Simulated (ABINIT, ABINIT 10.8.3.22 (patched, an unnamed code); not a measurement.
**How the form of the self-energy moves the gap of RbBr (Pm-3m)**

Wanted: the gap of RbBr (Pm-3m) under several approximations, with cost.

Calculated with ABINIT 10.8.3.22 (patched build); LDA and many-body steps on it, plane waves.

## Step 1: Starting point

Symmetry: Pm-3m, No. 221, cubic system. The conventional cell has a = 4.126 Å, b = 4.126 Å, c = 4.126 Å, α = 90.00°, β = 90.00°, γ = 90.00°. Nearest to Rb lie 8 Br at 3.57 Å. Br has 8 Rb at 3.57 Å nearest. Farther neighbours and most contacts between anions are not listed.

The cell and positions are those that the Materials Project relaxed with its own functionals (PBE, PBE+U or r2SCAN), kept fixed. This is not the form that RbBr usually takes at ambient conditions.

## Step 2: Empty states on the mesh, 4×4×4 mesh, 134 bands

This step: ABINIT 10.8.3.22 (patched build); DFT, LDA, plane waves, norm-conserving pseudopotentials.

The sums over transitions need many empty states on a uniform mesh; this step solves for them.

run.abi

```
acell 3*1.0 Angstrom
rprim 
  4.126077300000 0.000000000000 0.000000000000
  0.000000000000 4.126077300000 0.000000000000
  0.000000000000 0.000000000000 4.126077300000
ntypat 2
znucl 37 35
natom 2
typat 1 2
xred 
  0.000000000000 0.000000000000 0.000000000000
  0.500000000000 0.500000000000 0.500000000000
pp_dirpath "pseudos"
pseudos "Rb.upf, Br.upf"
ecut 18
ngkpt 4 4 4
nshiftk 1
shiftk 0 0 0
kptopt 1
chksymbreak 0
iscf -2
irdden 1
istwfk *1
nband 134
nbdbuf 12
tolwfr 1e-09
nstep 60
prtvol 0
indata_prefix "in"
outdata_prefix "out"
tmpdata_prefix "tmp"
```

Run with:

```sh
$ abinit run.abi > log
```

Numbers of over 12 decimals in the logs are rounded to 6 here.

The log of the run:

```text
.Version 10.8.3.22 of ABINIT. v10.8.2 released Aug 2026.

 Symmetries : space group Pm -3 m (#221); Bravais cP (primitive cubic)
[... echo of the input left out ...]
== DATASET  1 ==================================================================
-   mpi_nproc: 1, omp_nthreads: -1 (-1 if OMP is not activated)

--- !DatasetInfo
iteration_state: {dtset: 1, }
dimensions: {natom: 2, nkpt: 10, mband: 134, nsppol: 1, nspinor: 1, nspden: 1, mpw: 1750, }
cutoff_energies: {ecut:  18.0, pawecutdg:  -1.0, }
[...]
2.70984    2.71176    2.71176    2.71176    2.71552    2.71552    2.71552    2.77437
   2.77437    2.77437    2.78240    2.78240    2.78240    2.79015    2.79015    2.86293
   2.98384    2.98512    2.98745    2.99216    2.99303    2.99443
 prteigrs : prtvol=0 or 1, do not print more k-points.

== END DATASET(S) ==============================================================
================================================================================

 -outvars: echo values of variables after computation  --------
            nband         134
             nkpt          10
          spgroup         221
 [... the other variables as echoed above ...]

 Calculation completed.
```

It took 62 s on 1 MPI rank of Arm Neoverse V2, shared host; peak memory 0.09 GiB.

Numbers from this step:

- gap: 3.673 eV
- k of the valence top: 0.5, 0.5, 0
- k of the conduction bottom: 0, 0, 0
- least direct gap: 3.832 eV
- k points computed: 10
- lowest point of the top converged band, above the valence top: 72.8661 eV

On this mesh the gap is 3.673 eV.

The density comes from a self-consistent run that is not shown.

## Step 3: Screening, 4×4×4 mesh, 54 bands, screening to 114.3 eV

The RPA dielectric matrix is built and inverted for each q.

This step: RPA screening on LDA, plane waves, norm-conserving pseudopotentials.

Changes to run.abi since step 2:

```diff
@@ -20,10 +20,11 @@
 chksymbreak 0
-iscf -2
-irdden 1
 istwfk *1
-nband 134
-nbdbuf 12
-tolwfr 1e-09
-nstep 60
-prtvol 0
+occopt 1
+irdwfk 1
+optdriver 3
+nband 54
+ecuteps 4.2
+inclvkb 2
+awtr 1
+symchi 1
 indata_prefix "in"
```

Run with:

```sh
$ abinit run.abi > log
```

The log of the run:

```text
.Version 10.8.3.22 of ABINIT. v10.8.2 released Aug 2026.

 Symmetries : space group Pm -3 m (#221); Bravais cP (primitive cubic)
[... echo of the input left out ...]
== DATASET  1 ==================================================================
-   mpi_nproc: 1, omp_nthreads: -1 (-1 if OMP is not activated)

--- !DatasetInfo
iteration_state: {dtset: 1, }
dimensions: {natom: 2, nkpt: 10, mband: 54, nsppol: 1, nspinor: 1, nspden: 1, mpw: 1750, }
cutoff_energies: {ecut:  18.0, pawecutdg:  -1.0, }
electrons: {nelect:   1.60000000E+01, charge:   0.00000000E+00, occopt:   1.00000000E+00, tsmear:   1.00000000E-02, }

 SCREENING: Calculation of the susceptibility and dielectric matrices

 Based on a program developped by R.W. Godby, V. Olevano, G. Onida, and L. Reining.
 Incorporated in ABINIT by V. Olevano, G.-M. Rignanese, and M. Torrent.
.Using double precision arithmetic ; gwpc =  8

[... cell and pseudopotentials left out ...]
--------------------------------------------------------------------------------

 ==== K-mesh for the wavefunctions ====
 Number of points in the irreducible wedge :    10
[... list of points left out ...]
 Together with 48 symmetry operations and time-reversal symmetry
 yields    64 points in the full Brillouin Zone.

 ==== Q-mesh for the screening function ====
 Number of points in the irreducible wedge :    10
[... list of points left out ...]
 Together with 48 symmetry operations and time-reversal symmetry
 yields    64 points in the full Brillouin Zone.

 setmesh: FFT mesh size selected  =    24x   24x   24
          total number of points  =        13824

 vcoul_init : cutoff-mode = AUXILIARY_FUNCTION
 q-points for optical limit:   1
     1)      0.000010    0.000020    0.000030

- screening: taking advantage of time-reversal symmetry
- Maximum band index for partially occupied states nbvw = 8
- Remaining bands to be divided among processors   nbcw = 46
- Number of bands treated by each node ~46

 Number of electrons calculated from density =   16.0000; Expected =   16.0000
 average of density, n =  0.033753
 r_s =    1.9196
 omega_plasma =   17.7219 [eV]

 calculating chi0 at frequencies [eV] :
  1    0.000000E+00    0.000000E+00
  2    0.000000E+00    1.772194E+01

--------------------------------------------------------------------------------
  q-point number  1        q = ( 0.000000, 0.000000, 0.000000) [r.l.u.]
--------------------------------------------------------------------------------
[... chi0 elements left out ...]
 For q-point:  0.000010 0.000020 0.000030
  dielectric constant =   2.8544
  dielectric constant without local fields =   3.3887

  Average fulfillment of the sum rule on Im[epsilon] for q-point    1 :     68.51  [%]
[... wings left out ...]
  q-point number  2        q = ( 0.250000, 0.000000, 0.000000) [r.l.u.]
--------------------------------------------------------------------------------
[... chi0 elements left out ...]
  Average fulfillment of the sum rule on Im[epsilon] for q-point    2 :     86.91  [%]

 [... 8 further q-points ...]
```

The job ended after 24 s (1 MPI rank; peak memory 0.19 GiB).

This step gave:

* ε∞ with local fields, on this mesh, along the program's q direction: 2.854
* the same without local fields: 3.389
* plasma frequency: 17.72 eV
* plane waves in the screening matrix: 179

Local fields lower ε∞ by 16 %. On a Γ-centred mesh this coarse the value itself is usually too large, while a short band sum pulls it down.

## Step 4: G0W0, Godby-Needs plasmon pole

The self-energy is evaluated for the states that the input lists, and the levels follow from it, in one-shot runs by the linearised quasiparticle equation.

This step: G0W0 on LDA, plane waves, norm-conserving pseudopotentials.

Changes to run.abi since step 3:

```diff
@@ -23,8 +23,17 @@
 irdwfk 1
-optdriver 3
+optdriver 4
 nband 54
+gwcalctyp 0
+ecutsigx 18
+symsigma 1
+nkptgw 2
+kptgw 
+  0.5000000000 0.5000000000 0.0000000000
+  0.0000000000 0.0000000000 0.0000000000
+bdgw 
+  6 10
+  6 11
 ecuteps 4.2
-inclvkb 2
-awtr 1
-symchi 1
+irdscr 1
+ppmodel 1
 indata_prefix "in"
```

Run with:

```sh
$ abinit run.abi > log
```

The log of the run:

```text
.Version 10.8.3.22 of ABINIT. v10.8.2 released Aug 2026.

 Symmetries : space group Pm -3 m (#221); Bravais cP (primitive cubic)
[... echo of the input left out ...]
== DATASET  1 ==================================================================
-   mpi_nproc: 1, omp_nthreads: -1 (-1 if OMP is not activated)

--- !DatasetInfo
iteration_state: {dtset: 1, }
dimensions: {natom: 2, nkpt: 10, mband: 54, nsppol: 1, nspinor: 1, nspden: 1, mpw: 1750, }
cutoff_energies: {ecut:  18.0, pawecutdg:  -1.0, }
electrons: {nelect:   1.60000000E+01, charge:   0.00000000E+00, occopt:   1.00000000E+00, tsmear:   1.00000000E-02, }

 SIGMA: Calculation of the GW corrections

 Based on a program developped by R.W. Godby, V. Olevano, G. Onida, and L. Reining.
 Incorporated in ABINIT by V. Olevano, G.-M. Rignanese, and M. Torrent.
.Using double precision arithmetic ; gwpc =  8

[... cell and pseudopotentials left out ...]
--------------------------------------------------------------------------------

 ==== K-mesh for the wavefunctions ====
 Number of points in the irreducible wedge :    10
[... list of points left out ...]
 Together with 48 symmetry operations and time-reversal symmetry
 yields    64 points in the full Brillouin Zone.

 ==== Q-mesh for screening function ====
 Number of points in the irreducible wedge :    10
[... list of points left out ...]
 Together with 48 symmetry operations and time-reversal symmetry
 yields    64 points in the full Brillouin Zone.

 vcoul_init : cutoff-mode = AUXILIARY_FUNCTION
 q-points for optical limit:   1
     1)      0.000010    0.000020    0.000030
 setmesh: FFT mesh size selected  =    30x   30x   30
          total number of points  =        27000

 Number of electrons calculated from density =   16.0000; Expected =   16.0000
 average of density, n =  0.033753
 r_s =    1.9196
 omega_plasma =   17.7219 [eV]

 === KS Band Gaps ===
  >>>> For spin  1
   Minimum direct gap =   3.8318 [eV], located at k-point      :   0.0000  0.0000  0.0000
   Fundamental gap    =   3.6730 [eV], Top of valence bands at :   0.5000  0.5000  0.0000
                                       Bottom of conduction at :   0.0000  0.0000  0.0000
 SIGMA fundamental parameters:
 PLASMON POLE MODEL  1
 number of plane-waves for SigmaX                 1743
 number of plane-waves for SigmaC and W            179
 number of plane-waves for wavefunctions          1743
 number of bands                                    54
 number of independent spin polarizations            1
 number of spinorial components                      1
 number of k-points in IBZ                          10
 number of q-points in IBZ                          10
 number of symmetry operations                      48
 number of k-points in BZ                           64
 number of q-points in BZ                           64
 number of frequencies for dSigma/dE                 9
 frequency step for dSigma/dE [eV]                0.25
 number of omega for Sigma on real axis              0
 max omega for Sigma on real axis  [eV]           0.00
 zcut for avoiding poles [eV]                     0.10

 EPSILON^-1 parameters (SCR file):
 dimension of the eps^-1 matrix on file            179
 dimension of the eps^-1 matrix used               179
 number of plane-waves for wavefunctions          1743
 number of bands                                    54
 number of q-points in IBZ                          10
 number of frequencies                               2
 number of real frequencies                          1
 number of imag frequencies                          1

 matrix elements of self-energy operator (all in [eV])

 Perturbative Calculation

--- !SelfEnergy_ee
iteration_state: {dtset: 1, }
kpoint     : [   0.500,    0.500,    0.000, ]
spin       : 1
KS_gap     :    4.993
QP_gap     :    7.559
Delta_QP_KS:    2.566
data: !SigmaeeData |
     Band     E0 <VxcDFT>   SigX SigC(E0)      Z dSigC/dE  Sig(E)    E-E0       E
        6  -1.140 -12.018 -16.113   2.385   0.804  -0.244 -13.393  -1.375  -2.515
        7  -1.140 -12.018 -16.113   2.385   0.804  -0.244 -13.393  -1.375  -2.515
        8  -0.062 -12.756 -16.559   2.273   0.808  -0.238 -13.992  -1.236  -1.298
        9   4.931  -7.756  -3.282  -2.923   0.857  -0.166  -6.426   1.330   6.262
       10   5.895  -8.394  -3.752  -2.903   0.855  -0.170  -6.907   1.486   7.381

--- !SelfEnergy_ee
iteration_state: {dtset: 1, }
kpoint     : [   0.000,    0.000,    0.000, ]
spin       : 1
KS_gap     :    3.832
QP_gap     :    6.298
Delta_QP_KS:    2.466
data: !SigmaeeData |
     Band     E0 <VxcDFT>   SigX SigC(E0)      Z dSigC/dE  Sig(E)    E-E0       E
        6  -0.221 -12.661 -16.491   2.278   0.808  -0.238 -13.915  -1.253  -1.474
        7  -0.221 -12.661 -16.491   2.278   0.808  -0.238 -13.915  -1.253  -1.474
        8  -0.221 -12.661 -16.491   2.278   0.808  -0.238 -13.915  -1.253  -1.474
        9   3.611  -7.954  -3.630  -2.909   0.857  -0.167  -6.742   1.213   4.824
       10   5.256  -7.801  -3.306  -2.870   0.857  -0.167  -6.408   1.392   6.649
       11   5.256  -7.801  -3.306  -2.870   0.857  -0.167  -6.408   1.392   6.649

== END DATASET(S) ==============================================================
================================================================================

 -outvars: echo values of variables after computation  --------
           etotal      0.0000000000E+00
            nband          54
             nkpt          10
          spgroup         221
 [... the other variables as echoed above ...]

 Calculation completed.
```

Run time: 12 s. Hardware: 1 MPI rank; peak memory 0.21 GiB.

This step gave:

| Quantity | Value |
| --- | --- |
| G0W0 gap on the points computed | 6.122 eV |
| starting gap on the mesh | 3.673 eV |
| k of the valence top | 0.5, 0.5, 0 |
| k of the conduction bottom | 0, 0, 0 |
| Z at the valence top | 0.808 |
| Z at the conduction bottom | 0.857 |
| least direct G0W0 gap on the computed points | 6.298 eV |

The gap on the mesh goes from 3.67 eV to 6.12 eV, a correction of +2.45 eV.

## Step 5: G0W0, von der Linden-Horsch plasmon pole

Changes to run.abi since step 4:

```diff
@@ -37,3 +37,3 @@
 irdscr 1
-ppmodel 1
+ppmodel 3
 indata_prefix "in"
```

Run with:

```sh
$ abinit run.abi > log
```

The log of the run:

```text
.Version 10.8.3.22 of ABINIT. v10.8.2 released Aug 2026.

 Symmetries : space group Pm -3 m (#221); Bravais cP (primitive cubic)
[... echo of the input left out ...]
== DATASET  1 ==================================================================
-   mpi_nproc: 1, omp_nthreads: -1 (-1 if OMP is not activated)

--- !DatasetInfo
iteration_state: {dtset: 1, }
dimensions: {natom: 2, nkpt: 10, mband: 54, nsppol: 1, nspinor: 1, nspden: 1, mpw: 1750, }
cutoff_energies: {ecut:  18.0, pawecutdg:  -1.0, }
electrons: {nelect:   1.60000000E+01, charge:   0.00000000E+00, occopt:   1.00000000E+00, tsmear:   1.00000000E-02, }

 SIGMA: Calculation of the GW corrections

 Based on a program developped by R.W. Godby, V. Olevano, G. Onida, and L. Reining.
 Incorporated in ABINIT by V. Olevano, G.-M. Rignanese, and M. Torrent.
.Using double precision arithmetic ; gwpc =  8

[... cell and pseudopotentials left out ...]
--------------------------------------------------------------------------------

 ==== K-mesh for the wavefunctions ====
 Number of points in the irreducible wedge :    10
[... list of points left out ...]
 Together with 48 symmetry operations and time-reversal symmetry
 yields    64 points in the full Brillouin Zone.

 ==== Q-mesh for screening function ====
 Number of points in the irreducible wedge :    10
[... list of points left out ...]
 Together with 48 symmetry operations and time-reversal symmetry
 yields    64 points in the full Brillouin Zone.

 vcoul_init : cutoff-mode = AUXILIARY_FUNCTION
 q-points for optical limit:   1
     1)      0.000010    0.000020    0.000030
 setmesh: FFT mesh size selected  =    30x   30x   30
          total number of points  =        27000

 Number of electrons calculated from density =   16.0000; Expected =   16.0000
[...]
number of omega for Sigma on real axis              0
 max omega for Sigma on real axis  [eV]           0.00
 zcut for avoiding poles [eV]                     0.10

 EPSILON^-1 parameters (SCR file):
 dimension of the eps^-1 matrix on file            179
 dimension of the eps^-1 matrix used               179
 number of plane-waves for wavefunctions          1743
 number of bands                                    54
 number of q-points in IBZ                          10
 number of frequencies                               2
 number of real frequencies                          1
 number of imag frequencies                          1

 matrix elements of self-energy operator (all in [eV])

 Perturbative Calculation

--- !SelfEnergy_ee
iteration_state: {dtset: 1, }
kpoint     : [   0.500,    0.500,    0.000, ]
spin       : 1
KS_gap     :    4.993
QP_gap     :    7.657
Delta_QP_KS:    2.664
data: !SigmaeeData |
     Band     E0 <VxcDFT>   SigX SigC(E0)      Z dSigC/dE  Sig(E)    E-E0       E
        6  -1.140 -12.018 -16.113   2.134   0.861  -0.162 -13.707  -1.688  -2.828
        7  -1.140 -12.018 -16.113   2.134   0.861  -0.162 -13.707  -1.688  -2.828
        8  -0.062 -12.756 -16.559   2.086   0.859  -0.164 -14.230  -1.474  -1.536
[...]
--- !SelfEnergy_ee
iteration_state: {dtset: 1, }
kpoint     : [   0.000,    0.000,    0.000, ]
spin       : 1
KS_gap     :    3.832
QP_gap     :    6.390
Delta_QP_KS:    2.558
data: !SigmaeeData |
     Band     E0 <VxcDFT>   SigX SigC(E0)      Z dSigC/dE  Sig(E)    E-E0       E
[...]
10   5.256  -7.801  -3.306  -3.093   0.896  -0.116  -6.546   1.255   6.511
       11   5.256  -7.801  -3.306  -3.093   0.896  -0.116  -6.546   1.255   6.511

== END DATASET(S) ==============================================================
================================================================================

 -outvars: echo values of variables after computation  --------
           etotal      0.0000000000E+00
            nband          54
             nkpt          10
          spgroup         221
 [... the other variables as echoed above ...]

 Calculation completed.
```

Run time: 5.5 s. Hardware: 1 MPI rank; peak memory 0.21 GiB.

Numbers from this step:

```yaml
g0w0_gap_on_the_points_computed: 6.204 eV
starting_gap_on_the_mesh: 3.673 eV
k_of_the_valence_top: 0.5, 0.5, 0
k_of_the_conduction_bottom: 0, 0, 0
z_at_the_valence_top: 0.859
z_at_the_conduction_bottom: 0.893
least_direct_g0w0_gap_on_the_computed_points: 6.389 eV
```

Against G0W0 in ABINIT (4×4×4 mesh, 54 bands, screening to 114.3 eV, Godby-Needs plasmon pole), the gap moves by +0.082 eV.

## Step 6: G0W0, Hybertsen-Louie plasmon pole

Changes to run.abi since step 5:

```diff
@@ -37,3 +37,3 @@
 irdscr 1
-ppmodel 3
+ppmodel 2
 indata_prefix "in"
```

Run with:

```sh
$ abinit run.abi > log
```

The log of the run:

```text
.Version 10.8.3.22 of ABINIT. v10.8.2 released Aug 2026.

 Symmetries : space group Pm -3 m (#221); Bravais cP (primitive cubic)
[... echo of the input left out ...]
== DATASET  1 ==================================================================
-   mpi_nproc: 1, omp_nthreads: -1 (-1 if OMP is not activated)

--- !DatasetInfo
iteration_state: {dtset: 1, }
dimensions: {natom: 2, nkpt: 10, mband: 54, nsppol: 1, nspinor: 1, nspden: 1, mpw: 1750, }
cutoff_energies: {ecut:  18.0, pawecutdg:  -1.0, }
[...]
Band     E0 <VxcDFT>   SigX SigC(E0)      Z dSigC/dE  Sig(E)    E-E0       E
[...]
10   5.256  -7.801  -3.306  -3.054   0.878  -0.139  -6.536   1.264   6.521
       11   5.256  -7.801  -3.306  -3.054   0.878  -0.139  -6.536   1.264   6.521

== END DATASET(S) ==============================================================
================================================================================

 -outvars: echo values of variables after computation  --------
           etotal      0.0000000000E+00
            nband          54
             nkpt          10
          spgroup         221
 [... the other variables as echoed above ...]

 Calculation completed.
```

Run time: 12 s. Hardware: 1 MPI rank; peak memory 0.21 GiB.

Numbers from this step:

- G0W0 gap on the points computed: 6.258 eV
- starting gap on the mesh: 3.673 eV
- k of the valence top: 0.5, 0.5, 0
- k of the conduction bottom: 0, 0, 0
- least direct G0W0 gap on the computed points: 6.434 eV

Against G0W0 in ABINIT (4×4×4 mesh, 54 bands, screening to 114.3 eV, Godby-Needs plasmon pole), the gap moves by +0.136 eV.

(Part 1 of 2 ends here.)

[Paths, hosts, dates, memory and timing lines, banners, echoed tables and standing remarks are left out of the program output.]

[Logs are printed without paths, hosts, clocks, repeated set-up lines and the standing remarks that a program may print on its own settings, such as how far it seeks lower states.]

[Runs of the session that timed out or met a known fault of the program may be left out.]

[Hosts, paths, dates, database ids (printed as entryN), source tags and the programs' standing remarks are cut or masked in the printed files.]

[G0W0 gaps are taken among the corrected bands and points alone; a level outside them can change the order at an edge.]

[Where the unnamed code stands beside ABINIT at settings called matched, ABINIT's density can come from a denser mesh and the files from another edition; pairs whose starting gaps differed by over 0.03 eV were left out, so agreement reads better than it is.]
